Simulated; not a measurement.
# O_i (8-fold void) in MgO (Fm-3m), charge −1

One charge state (−1) of a self-interstitial in MgO (Fm-3m), run in a cell of 54 host atoms with 1 O put in.

Main program and level: unnamed code; plane-wave PAW DFT, r2SCAN; relaxation and single points of a defect supercell at fixed charge in a uniform background.

### Step 1. Set-up

The cell holds 55 atoms: 27 Mg and 28 O. Cell: a = 8.925 Å, b = 8.925 Å, c = 8.925 Å, α = 60.0°, β = 60.0°, γ = 60.0°. It derives from MgO (space group Fm-3m). Nearest the centre at fractional (0.250, 0.250, 0.917): O55 at 0.00 Å, Mg25 at 1.82 Å, O2 at 1.82 Å, Mg19 at 1.82 Å, O24 at 1.82 Å, O12 at 1.82 Å, Mg7 at 1.82 Å, Mg29 at 1.82 Å. The cell carries charge −1.

Screening for the image-charge correction: ε∞ = 3.24, ε0 = 10.37, from a response run on this crystal (DFPT, PBEsol) at that run's own cell.

The cell's shortest repeat is 8.9 Å.

The run is spin-polarised, with the moment locked to 1 μB.

### Step 2. Geometry, r2SCAN

Each atom starts 0.05 Å or so off its site in a random direction: a symmetric start keeps its symmetry, and would miss off-centre moves and Jahn–Teller distortions. Forces are taken at one point at (¼, ¼, ¼). The cell holds 1 electron more than the neutral one, with a uniform background that keeps it neutral on the whole. The electron count is odd, so at least one spin is unpaired; this run locks the moment at 1 μB.

qm1_M1.relax/input.yaml reads:

```yaml
crystal:
  lattice:
    - [0.0, 6.31124291, 6.31124291]
    - [6.31124291, 0.0, 6.31124291]
    - [6.31124291, 6.31124291, 0.0]
  atoms:
    - { symbol: Mg, position: [0.0, 0.0, 0.0] }
    - { symbol: O, position: [0.16666667, 0.16666667, 0.16666667] }
    - { symbol: Mg, position: [0.0, 0.0, 0.33333333] }
    - { symbol: O, position: [0.16666667, 0.16666667, 0.5] }
    - { symbol: Mg, position: [0.0, 0.0, 0.66666667] }
    - { symbol: O, position: [0.16666667, 0.16666667, 0.83333333] }
    - { symbol: Mg, position: [0.0, 0.33333333, 0.0] }
    - { symbol: O, position: [0.16666667, 0.5, 0.16666667] }
    - { symbol: Mg, position: [0.0, 0.33333333, 0.33333333] }
    - { symbol: O, position: [0.16666667, 0.5, 0.5] }
    - { symbol: Mg, position: [0.0, 0.33333333, 0.66666667] }
    - { symbol: O, position: [0.16666667, 0.5, 0.83333333] }
    - { symbol: Mg, position: [0.0, 0.66666667, 0.0] }
    - { symbol: O, position: [0.16666667, 0.83333333, 0.16666667] }
    - { symbol: Mg, position: [0.0, 0.66666667, 0.33333333] }
    - { symbol: O, position: [0.16666667, 0.83333333, 0.5] }
    - { symbol: Mg, position: [0.0, 0.66666667, 0.66666667] }
    - { symbol: O, position: [0.16666667, 0.83333333, 0.83333333] }
    - { symbol: Mg, position: [0.33333333, 0.0, 0.0] }
    - { symbol: O, position: [0.5, 0.16666667, 0.16666667] }
    - { symbol: Mg, position: [0.33333333, 0.0, 0.33333333] }
    - { symbol: O, position: [0.5, 0.16666667, 0.5] }
    - { symbol: Mg, position: [0.33333333, 0.0, 0.66666667] }
    - { symbol: O, position: [0.5, 0.16666667, 0.83333333] }
    - { symbol: Mg, position: [0.33333333, 0.33333333, 0.0] }
    - { symbol: O, position: [0.5, 0.5, 0.16666667] }
    - { symbol: Mg, position: [0.33333333, 0.33333333, 0.33333333] }
    - { symbol: O, position: [0.5, 0.5, 0.5] }
    - { symbol: Mg, position: [0.33333333, 0.33333333, 0.66666667] }
    - { symbol: O, position: [0.5, 0.5, 0.83333333] }
    - { symbol: Mg, position: [0.33333333, 0.66666667, 0.0] }
    - { symbol: O, position: [0.5, 0.83333333, 0.16666667] }
    - { symbol: Mg, position: [0.33333333, 0.66666667, 0.33333333] }
    - { symbol: O, position: [0.5, 0.83333333, 0.5] }
    - { symbol: Mg, position: [0.33333333, 0.66666667, 0.66666667] }
    - { symbol: O, position: [0.5, 0.83333333, 0.83333333] }
    - { symbol: Mg, position: [0.66666667, 0.0, 0.0] }
    - { symbol: O, position: [0.83333333, 0.16666667, 0.16666667] }
    - { symbol: Mg, position: [0.66666667, 0.0, 0.33333333] }
    - { symbol: O, position: [0.83333333, 0.16666667, 0.5] }
    - { symbol: Mg, position: [0.66666667, 0.0, 0.66666667] }
    - { symbol: O, position: [0.83333333, 0.16666667, 0.83333333] }
    - { symbol: Mg, position: [0.66666667, 0.33333333, 0.0] }
    - { symbol: O, position: [0.83333333, 0.5, 0.16666667] }
    - { symbol: Mg, position: [0.66666667, 0.33333333, 0.33333333] }
    - { symbol: O, position: [0.83333333, 0.5, 0.5] }
    - { symbol: Mg, position: [0.66666667, 0.33333333, 0.66666667] }
    - { symbol: O, position: [0.83333333, 0.5, 0.83333333] }
    - { symbol: Mg, position: [0.66666667, 0.66666667, 0.0] }
    - { symbol: O, position: [0.83333333, 0.83333333, 0.16666667] }
    - { symbol: Mg, position: [0.66666667, 0.66666667, 0.33333333] }
    - { symbol: O, position: [0.83333333, 0.83333333, 0.5] }
    - { symbol: Mg, position: [0.66666667, 0.66666667, 0.66666667] }
    - { symbol: O, position: [0.83333333, 0.83333333, 0.83333333] }
    - { symbol: O, position: [0.25, 0.25, 0.916667] }
  host:
    repeats: [3, 3, 3]
    atoms:
      - { symbol: Mg, position: [0.0, 0.0, 0.0] }
      - { symbol: O, position: [0.5, 0.5, 0.5] }
total_charge: -1
basis:
  ecutwfc: 500
  xc_grid: 2
hamiltonian:
  xc: r2scan
  pseudopotentials: { kind: paw, paw: { folder: soft_1 } }
kpoints:
  mp_grid: { grid: [1, 1, 1], shift: [0.25, 0.25, 0.25] }
magnetization:
  spin_polarized: true
  initial_magnetization: 1
  spin_locking: { lock_magnetization: hard }
scf:
  occupations: { method: fixed }
  max_iter: 80
output:
  forces: true
  charged_corrections:
    epsilon: 3.24
    static_epsilon: 10.37
    defect_position: [0.25, 0.25, 0.916667]
relax:
  f_tol: 0.02
  max_steps: 80
  random_displacement: { amplitude: 0.05, seed: 1720 }
checkpoint:
  write: "../qm1_M1.relax.run"
  compress: false
  write_wavefunctions: true
  write_every: 100000
```

Run with:

```
$ dft run input.yaml --threads 4 --pin off --max-ram 15073MiB --backend cpu --events-out ev --progress --plain --runs-dir out
```

Numbers of over 12 decimals in the logs are rounded to 6 here.

Output:

```text
[... repeated set-up lines and file paths are left out, and long positions are rounded to six places ...]
Warning: This run holds its total moment fixed (magnetization.spin_locking.lock_magnetization: hard) and mixes its density by anderson or broyden (scf.mixing.algorithm, typed or taken by auto). [...]
Engine: dft, aarch64-unknown-linux-gnu
Pseudopotentials: kind: paw
Pseudopotential: Mg, paw, valence charge 10, recommended cutoff 500 eV (meta_gga), soft_1/Mg.paw
Pseudopotential: O, paw, valence charge 6, recommended cutoff 500 eV (meta_gga), soft_1/O.paw
Functional definition: r2SCAN
  parameter k0 = 0.174
  parameter k1 = 0.065
  parameter a1 = 4.9479
  exchange = r2scan_x(k0 = k0, k1 = k1, a1 = a1)
  correlation = r2scan_c
Crystal: 55 atoms, lattice volume = 502.776 Å³
Basis set: ecut = 500 eV, 12675 PW (Γ), exchange–correlation on 144×144×144 points (8 copies of the dense FFT grid, shifted against one another)
Bands: 275, of which v1, the nominal top of the filled ones, is band 220 counted from 1 (219 counted from 0)
Symmetry: 1 space group operations
k-points: 1
Non-local potential: Mg, projectors of the file, l = 0: 3, l = 1: 2, l = 2: 1
Non-local potential: O, projectors of the file, l = 0: 2, l = 1: 2, l = 2: 1
PAW form: soft (Blöchl's): semilocal exchange-correlation on the pseudo side does not see the compensation charge
PAW frozen core: Mg, regenerated for the run's functional (the file was generated under x = pbe(κ = 0.804, μ = 0.219515), c = pbe(β = 0.066725))
PAW frozen core: O, regenerated for the run's functional (the file was generated under x = pbe(κ = 0.804, μ = 0.219515), c = pbe(β = 0.066725))
PAW one-centre angular grid: Mg, 302 points (default); XC on 224 Gauss nodes
PAW one-centre angular grid: O, 302 points (default); XC on 160 Gauss nodes
Initial density: superposition of atomic densities (chi_scale 0.1, normalization cell, long waves kept (reshape's long-wave potential 0.31 eV rms))
Starting moments: Σ|m| = 1 μB on 55 of 55 sites
Initial wavefunctions: pseudopotential atomic-orbital guess
Functional: x = r2scan, c = r2scan; τ floored in thin density (d = 2e-4 eV/Å³)
SCF iter   1: F=—  HF=-67984.095442 eV  |F-HF|=—  |Δ(HF+E_count)|=         —  Δρ=4.22e-2 (↑3.88e-2 ↓4.22e-2)  dr2=1.66e1  dr2_τ=6.12e-1  dr2_m=5.24e-1  M=1.000 μB ∫|m|=1.055 μB  β_m=1.20  ethr=3.10e-3  ⟨swp⟩=4.0  Hψ=1586  notcnv=0  defer=106
preconditioner: auto → Resta (q_TF=auto, 2.667 Å⁻¹)  ε∞=3.1  [insulator: Δε(μ)=0.259 eV  Ē_g=16.932 eV  n_scr=168 (ndim 8)  ℏωp=24.7 eV  f_vac=0.000  ε∞_Penn≈3.1]
spin=Collinear: Resta preconditioning applied to the charge; magnetization (m = ρ↑ − ρ↓) channel mixes plain (no charge-response kernel on spin).
SCF iter   2: F=—  HF=-67990.766549 eV  |F-HF|=—  |Δ(HF+E_count)|=    6.67e0  Δρ=2.78e-2 (↑2.78e-2 ↓2.73e-2)  dr2=8.65e0  dr2_τ=8.99e-2  dr2_m=8.52e-3  M=1.000 μB ∫|m|=1.144 μB  β_m=1.20  ethr=3.10e-3  ⟨swp⟩=2.5  Hψ=816  notcnv=0  defer=107  κ⁻¹=1.0e0(r=1)
SCF iter   3: F=—  HF=-67994.429086 eV  |F-HF|=—  |Δ(HF+E_count)|=    3.66e0  Δρ=1.24e-2 (↑1.19e-2 ↓1.24e-2)  dr2=1.85e0  dr2_τ=3.28e-2  dr2_m=7.51e-3  M=1.000 μB ∫|m|=1.136 μB  β_m=1.20  ethr=1.97e-3  ⟨swp⟩=2.0  Hψ=828  notcnv=0  defer=105  κ⁻¹=1.9e-1(r=2)
SCF iter   4: F=—  HF=-67995.911843 eV  |F-HF|=—  |Δ(HF+E_count)|=    1.48e0  Δρ=4.52e-3 (↑4.36e-3 ↓4.52e-3)  dr2=1.70e-1  dr2_τ=4.14e-3  dr2_m=2.49e-3  M=1.000 μB ∫|m|=1.129 μB  β_m=1.20  ethr=4.21e-4  ⟨swp⟩=2.5  Hψ=979  notcnv=0  defer=107  κ⁻¹=1.9e-2(r=3)
SCF iter   5: F=—  HF=-67995.994655 eV  |F-HF|=—  |Δ(HF+E_count)|=   8.28e-2  Δρ=2.47e-3 (↑2.47e-3 ↓2.30e-3)  dr2=4.66e-2  dr2_τ=9.49e-4  dr2_m=7.27e-4  M=1.000 μB ∫|m|=1.123 μB  β_m=1.20  ethr=3.87e-5  ⟨swp⟩=2.0  Hψ=656  notcnv=0  defer=107  κ⁻¹=4.3e-3(r=4)
SCF iter   6: F=—  HF=-67996.016241 eV  |F-HF|=—  |Δ(HF+E_count)|=   2.16e-2  Δρ=8.32e-4 (↑7.80e-4 ↓8.32e-4)  dr2=5.89e-3  dr2_τ=1.42e-4  dr2_m=1.38e-4  M=1.000 μB ∫|m|=1.125 μB  β_m=1.20  ethr=1.06e-5  ⟨swp⟩=2.0  Hψ=900  notcnv=0  defer=107  κ⁻¹=1.2e-3(r=5)
SCF iter   7: F=—  HF=-67996.023488 eV  |F-HF|=—  |Δ(HF+E_count)|=   7.25e-3  Δρ=3.40e-4 (↑3.30e-4 ↓3.40e-4)  dr2=7.90e-4  dr2_τ=2.99e-5  dr2_m=7.70e-6  M=1.000 μB ∫|m|=1.125 μB  β_m=1.20  ethr=1.34e-6  ⟨swp⟩=2.0  Hψ=896  notcnv=0  defer=107  κ⁻¹=6.6e-5(r=6)
SCF iter   8: F=—  HF=-67996.025502 eV  |F-HF|=—  |Δ(HF+E_count)|=   2.01e-3  Δρ=1.70e-4 (↑1.70e-4 ↓1.70e-4)  dr2=2.03e-4  dr2_τ=8.12e-6  dr2_m=2.91e-6  M=1.000 μB ∫|m|=1.124 μB  β_m=1.20  ethr=1.80e-7  ⟨swp⟩=2.0  Hψ=898  notcnv=0  defer=107  κ⁻¹=2.0e-5(r=7)
SCF iter   9: F=—  HF=-67996.025989 eV  |F-HF|=—  |Δ(HF+E_count)|=   4.87e-4  Δρ=6.22e-5 (↑5.64e-5 ↓6.22e-5)  dr2=2.82e-5  dr2_τ=8.01e-7  dr2_m=6.25e-7  M=1.000 μB ∫|m|=1.124 μB  β_m=1.20  ethr=4.61e-8  ⟨swp⟩=2.0  Hψ=898  notcnv=0  defer=107  κ⁻¹=3.3e-6(r=8)
SCF iter  10: F=-67996.026028 eV  HF=-67996.026018 eV  |F-HF|=1.03e-5  |Δ(HF+E_count)|=   2.89e-5  Δρ=3.55e-5 (↑3.09e-5 ↓3.55e-5)  dr2=8.20e-6  dr2_τ=1.96e-7  dr2_m=1.29e-7  M=1.000 μB ∫|m|=1.124 μB  ethr=2.28e-9  ⟨swp⟩=4.0  Hψ=1549  notcnv=0
SCF 1 converged in 10 iterations: F = -67996.026028 eV  dr2 = 8.20e-6
  greatest PAW one-centre occupation: 1.000 electrons in one spin orbital (limit 2), on the Mg atom at site 6 (counted from 0), in its partial waves of l = 0
relax step   1: F+E_penalty+E_count = -67996.02602831 eV  Δ(F+E_penalty+E_count) = +0.000e0 eV  max|allowed force component| = 7.455e0 eV/Å  Δτ_max = 0.0000 Å  (10 SCF iters, dr2 threshold 1.00e-5 eV, accepted)
[... the SCF cycles and remarks between the steps are left out from here to the last step ...]
relax step   2: F+E_penalty+E_count = -68001.76286635 eV  Δ(F+E_penalty+E_count) = -5.737e0 eV  max|allowed force component| = 3.174e0 eV/Å  Δτ_max = 0.1956 Å  (7 SCF iters, dr2 threshold 1.00e-4 eV, accepted)
relax step   3: F+E_penalty+E_count = -68004.07537922 eV  Δ(F+E_penalty+E_count) = -2.313e0 eV  max|allowed force component| = 1.037e0 eV/Å  Δτ_max = 0.1951 Å  (7 SCF iters, dr2 threshold 1.00e-4 eV, accepted)
relax step   4: F+E_penalty+E_count = -68004.44447042 eV  Δ(F+E_penalty+E_count) = -3.691e-1 eV  max|allowed force component| = 8.161e-1 eV/Å  Δτ_max = 0.2000 Å  (8 SCF iters, dr2 threshold 1.00e-4 eV, accepted)
relax step   5: F+E_penalty+E_count = -68004.57356931 eV  Δ(F+E_penalty+E_count) = -1.291e-1 eV  max|allowed force component| = 3.042e-1 eV/Å  Δτ_max = 0.0801 Å  (7 SCF iters, dr2 threshold 7.11e-5 eV, accepted)
[...]
SCF iter   1: F=—  HF=-68004.747548 eV  |F-HF|=—  |Δ(HF+E_count)|=         —  Δρ=4.54e-4 (↑2.32e-4 ↓4.54e-4)  dr2=5.10e-4  dr2_τ=1.08e-3  dr2_m=3.06e-4  M=1.000 μB ∫|m|=1.158 μB  β_m=1.20  ethr=1.11e-6  ⟨swp⟩=5.0  Hψ=978  notcnv=0  defer=107
SCF iter   2: F=—  HF=-68004.748974 eV  |F-HF|=—  |Δ(HF+E_count)|=   1.43e-3  Δρ=1.75e-4 (↑1.75e-4 ↓1.59e-4)  dr2=1.72e-4  dr2_τ=5.65e-6  dr2_m=9.16e-6  M=1.000 μB ∫|m|=1.158 μB  β_m=1.20  ethr=1.16e-7  ⟨swp⟩=3.0  Hψ=815  notcnv=0  defer=107  κ⁻¹=1.0e0(r=1)
SCF iter   3: F=—  HF=-68004.749014 eV  |F-HF|=—  |Δ(HF+E_count)|=   3.96e-5  Δρ=1.16e-4 (↑1.11e-4 ↓1.16e-4)  dr2=8.91e-5  dr2_τ=2.05e-6  dr2_m=4.36e-7  M=1.000 μB ∫|m|=1.158 μB  β_m=1.20  ethr=3.92e-8  ⟨swp⟩=2.0  Hψ=668  notcnv=0  defer=94  κ⁻¹=1.9e-2(r=2)
SCF iter   4: F=—  HF=-68004.749623 eV  |F-HF|=—  |Δ(HF+E_count)|=   6.10e-4  Δρ=5.11e-5 (↑5.11e-5 ↓4.41e-5)  dr2=1.66e-5  dr2_τ=5.30e-7  dr2_m=4.22e-7  M=1.000 μB ∫|m|=1.158 μB  β_m=1.20  ethr=2.03e-8  ⟨swp⟩=2.0  Hψ=669  notcnv=0  defer=94  κ⁻¹=8.0e-3(r=3)
SCF iter   5: F=—  HF=-68004.749632 eV  |F-HF|=—  |Δ(HF+E_count)|=   8.66e-6  Δρ=1.96e-5 (↑1.70e-5 ↓1.96e-5)  dr2=3.23e-6  dr2_τ=8.82e-8  dr2_m=1.13e-7  M=1.000 μB ∫|m|=1.158 μB  β_m=1.20  ethr=3.78e-9  ⟨swp⟩=2.0  Hψ=881  notcnv=0  defer=94  κ⁻¹=1.1e-3(r=4)
SCF iter   6: F=—  HF=-68004.749633 eV  |F-HF|=—  |Δ(HF+E_count)|=   7.25e-7  Δρ=1.02e-5 (↑1.01e-5 ↓1.02e-5)  dr2=9.16e-7  dr2_τ=1.97e-8  dr2_m=1.24e-8  M=1.000 μB ∫|m|=1.158 μB  β_m=1.20  ethr=7.36e-10  ⟨swp⟩=2.0  Hψ=669  notcnv=0  defer=94  κ⁻¹=4.8e-4(r=5)
SCF iter   7: F=—  HF=-68004.749633 eV  |F-HF|=—  |Δ(HF+E_count)|=   3.72e-7  Δρ=6.06e-6 (↑5.40e-6 ↓6.06e-6)  dr2=2.78e-7  dr2_τ=5.11e-9  dr2_m=5.72e-9  M=1.000 μB ∫|m|=1.158 μB  β_m=1.20  ethr=2.09e-10  ⟨swp⟩=2.0  Hψ=667  notcnv=0  defer=94  κ⁻¹=4.4e-5(r=6)
SCF iter   8: F=-68004.749633 eV  HF=-68004.749633 eV  |F-HF|=1.20e-8  |Δ(HF+E_count)|=   6.39e-8  Δρ=1.37e-6 (↑1.29e-6 ↓1.37e-6)  dr2=1.49e-8  dr2_τ=5.14e-10  dr2_m=3.37e-10  M=1.000 μB ∫|m|=1.158 μB  ethr=2.28e-11  ⟨swp⟩=4.0  Hψ=1518  notcnv=0
SCF 10 converged in 8 iterations: F = -68004.749633 eV  dr2 = 1.49e-8
relax step  10: F+E_penalty+E_count = -68004.74963321 eV  Δ(F+E_penalty+E_count) = -7.355e-5 eV  max|allowed force component| = 1.885e-3 eV/Å  Δτ_max = 0.0075 Å  (8 SCF iters, accepted)
NSCF: frozen V_eff on 1 k-points
the band table was solved once a step of the walk had ended and its energy, with any forces and stress, was formed, with the checks that follow a solve (2242 applications of the Hamiltonian). They found nothing against the state; [...]
iter 1 solved again at ethr=3.39e-12 eV; its pass at ethr=3.10e-3 eV (dr2=1.49e-8 eV) is discarded
SCF iter   1: F=—  HF=-68004.749633 eV  |F-HF|=—  |Δ(HF+E_count)|=         —  Δρ=1.37e-6 (↑1.29e-6 ↓1.37e-6)  dr2=1.49e-8  dr2_τ=5.14e-10  dr2_m=3.39e-10  M=1.000 μB ∫|m|=1.158 μB  β_m=1.20  ethr=3.39e-12  ⟨swp⟩=1.0  Hψ=1532  notcnv=0
SCF iter   2: F=-68004.749633 eV  HF=-68004.749633 eV  |F-HF|=6.69e-9  |Δ(HF+E_count)|=   6.90e-9  Δρ=9.59e-7 (↑9.59e-7 ↓9.41e-7)  dr2=8.35e-9  dr2_τ=2.26e-10  dr2_m=1.03e-11  M=1.000 μB ∫|m|=1.158 μB  ethr=3.39e-12  ⟨swp⟩=2.5  Hψ=990  notcnv=0
SCF 11 converged in 2 iterations: F = -68004.749633 eV  dr2 = 8.35e-9
NSCF: frozen V_eff on 1 k-points
the band table was solved once a step of the walk had ended and its energy, with any forces and stress, was formed, with the checks that follow a solve (1578 applications of the Hamiltonian). They found nothing against the state; [...]
SCF converged after 2 iterations
Stability not checked: this state was not tested for a lower state beside it, because the mixer in use, unlike msr1, does not test its closes by its own steps (another_mixer; see scf.mixing.algorithm and scf.lower_state_search)
Magnetization: 1.0000 μB (220.0000 up, 219.0000 down)
Absolute magnetization: 1.1558 μB (∫|ρ↑−ρ↓|, with the PAW one-centre terms)
Spin contamination: 0.0061 ħ² per cell (⟨S²⟩ above its minimum at these occupations)
Per-site moments (μB) at R_I (Å): [(-0.000859902, 0.758934), (0.013467, 0.825031), (0.000139166, 0.844037), [... 52 left out ...]
Free energy (F): -68004.749633 eV
Harris-Foulkes:  -68004.749633 eV  (|F-HF|=6.69e-9)
Internal energy: -68004.749633 eV  (E = F + TS)
E sigma→0 (E₀):  -68004.749633 eV
Fermi energy:    10.725211 (↑ 10.725211, ↓ 9.162766) eV
--- Per-component energies (eV) ---
  E_band       = -8354.761836
  E_kinetic    = 6810.655702
  E_local      = -45933.153173  (includes V_loc(G=0)·N_el)
  E_nonlocal   = 6718.322116
  E_hartree    = 15291.058593
  E_xc         = -2751.305025
  E_vxc        = -3962.413371  (∫ρ·V_xc dr)
  E_paw        = -12832.356523  (= ΣΔE_a)
  E_vpaw       = -2822.516362  (= ΣTr[D̂ρ^β])
  E_aug_tail   = 0.007561  (compensation charges beyond the density's cutoff)
  E_vtau       = 252.218583  (kinetic-family band-sum trace: ∫τ·v_τ [+ j·A + Jᵃ·Aᵃ] dr)
  E_ewald      = -35306.376915
  E_core_change = -1.601969  (= ΣΔE_core)
  E_smearing   = -0.000000  (= −TS)
  E_closure    = 0.000000  (closes the sum)
  E_deformation_potential = -18.534421  (in the stress; not in F)
  Σ components = -68004.749633   (vs F -68004.749633, Δ=0.00e0)
--- Forces (eV/Å), atoms counted from 1 ---
  atom   1  Mg    -0.00093448    -0.00014346     0.00109184
  atom   2  O     -0.00089791    -0.00010075     0.00063395
  [... 3 atoms left out ...]
  atom   6  O      0.00041686     0.00123777     0.00087731
  atom   7  Mg    -0.00228821     0.00163131     0.00156096
  atom   8  O     -0.00052605     0.00061421     0.00045530
  [... 3 atoms left out ...]
  atom  12  O     -0.00094725     0.00057492     0.00004068
  [... 6 atoms left out ...]
  atom  19  Mg     0.00074458    -0.00157385     0.00156703
  [... 4 atoms left out ...]
  atom  24  O     -0.00015169    -0.00016659    -0.00001424
  atom  25  Mg    -0.00203394    -0.00114019    -0.00071117
  [... 3 atoms left out ...]
  atom  29  Mg     0.00063002     0.00157533    -0.00123421
  [... 25 atoms left out ...]
  atom  55  O     -0.00201415    -0.00100874    -0.00050280
  max |Σ_I F_I| component: 2.67e-2 eV/Å
--- Charged-cell corrections in eV (Makov–Payne, q = -1.000 e, ε = 10.370) ---
  F (periodic)     = -68004.749633  (uncorrected; the corrections below are reported, never added to it)
  E_corr1          = +0.252188  (monopole, q²α_M/2εL)
  F Makov-Payne    = -68004.497445  (F + E_corr1; no measured alignment; for a localised charge, not one spread in a band: unchecked)
  no potential alignment in this run, which stands beside a crystal: run the host's input off dft write-host-input, and read the two finished runs by dft place-levels (neither reads a slab, a wire or a sheet, whose cell leaves a vacuum)
--- Band table (eV) ---
  k-point 0 ↑: bands = ["-67.3506", "-67.3491", "-67.3486", "-67.3486", [... 267 left out ...] "21.5045", "21.5412", "21.5413", "21.9207"]
  k-point 0 ↓: bands = ["-67.3507", "-67.3491", "-67.3486", "-67.3486", [... 267 left out ...] "21.5072", "21.5450", "21.5451", "21.9270"]
--- Relaxed structure (10 steps of the walk, 10 accepted, 0 SCFs on fresh bases) ---
  F+E_penalty+E_count = -68004.74963321 eV   max|allowed force component| = 1.885e-3 eV/Å
  atoms:
    - { symbol: Mg, position: [-0.007813, -0.006001, 0.012137] }
    - { symbol: O, position: [0.164116, 0.165897, 0.187526] }
    [... 3 atoms left out ...]
    - { symbol: O, position: [0.124534, 0.126402, 0.793477] }
    - { symbol: Mg, position: [-0.009428, 0.343639, 0.010777] }
    - { symbol: O, position: [0.165451, 0.503369, 0.170504] }
    [... 3 atoms left out ...]
    - { symbol: O, position: [0.164110, 0.520370, 0.833041] }
    [... 6 atoms left out ...]
    - { symbol: Mg, position: [0.341848, -0.007637, 0.010789] }
    [... 4 atoms left out ...]
    - { symbol: O, position: [0.518566, 0.165901, 0.833050] }
    - { symbol: Mg, position: [0.329515, 0.331333, -0.001504] }
    [... 3 atoms left out ...]
    - { symbol: Mg, position: [0.341814, 0.343617, 0.659557] }
    [... 25 atoms left out ...]
    - { symbol: O, position: [0.209758, 0.211545, 0.878760] }
```

Elapsed: 4.5 min, on 4 threads of Arm Neoverse V1, shared host; peak memory 2.5 GiB; 18 min of CPU time.

Relaxation path:

| step | energy less that of the first step (eV) | largest force component (eV/Å) |
| --- | --- | --- |
| 1 | 0.0000 | 7.4547 |
| 2 | -5.7368 | 3.1741 |
| 3 | -8.0494 | 1.0372 |
| 4 | -8.4184 | 0.8161 |
| 5 | -8.5475 | 0.3042 |
| 6 | -8.6883 | 0.2006 |
| 7 | -8.7166 | 0.1044 |
| 8 | -8.7228 | 0.0574 |
| 9 | -8.7235 | 0.0215 |
| 10 | -8.7236 | 0.0019 |

The atoms that moved most (Å, from the sites as typed, ahead of the random displacement, the mean shift of all atoms taken out):

| atom | dx | dy | dz | length |
| --- | --- | --- | --- | --- |
| O6 | -0.516 | -0.517 | -0.516 | 0.895 |
| O55 | -0.493 | -0.493 | -0.493 | 0.853 |
| O2 | 0.116 | 0.116 | -0.017 | 0.165 |
| O12 | 0.116 | -0.017 | 0.116 | 0.165 |
| O24 | -0.017 | 0.116 | 0.116 | 0.165 |
| Mg19 | 0.009 | 0.122 | 0.009 | 0.123 |
| Mg7 | 0.122 | 0.009 | 0.009 | 0.123 |
| Mg29 | 0.009 | 0.009 | 0.122 | 0.123 |

The largest force component ends at 0.0019 eV/Å, within the tolerance of 0.02 eV/Å. The energy fell by 8.72 eV, counted from the randomly displaced start.

Neighbours of O55 at the end:

| atom | distance (Å) |
| --- | --- |
| Mg7 | 1.839 |
| Mg19 | 1.839 |
| Mg29 | 1.839 |
| O6 | 1.863 |
| O2 | 2.418 |
| O24 | 2.418 |
| O12 | 2.418 |
| Mg25 | 2.618 |

(Continued in part 2 of 2.)

[Logs are printed without paths, hosts, clocks, repeated set-up lines and the standing remarks that a program may print on its own settings, such as how far it seeks lower states.]

[Hosts, paths, dates, database ids (printed as entryN), source tags and the programs' standing remarks are cut or masked in the printed files.]

[A defect's name tells the site on which it was built; relaxed atoms can leave that site.]

[For some hosts the program warned that the k-mesh of the response run may be too coarse for force constants and the static dielectric constant; such warnings are not shown here.]
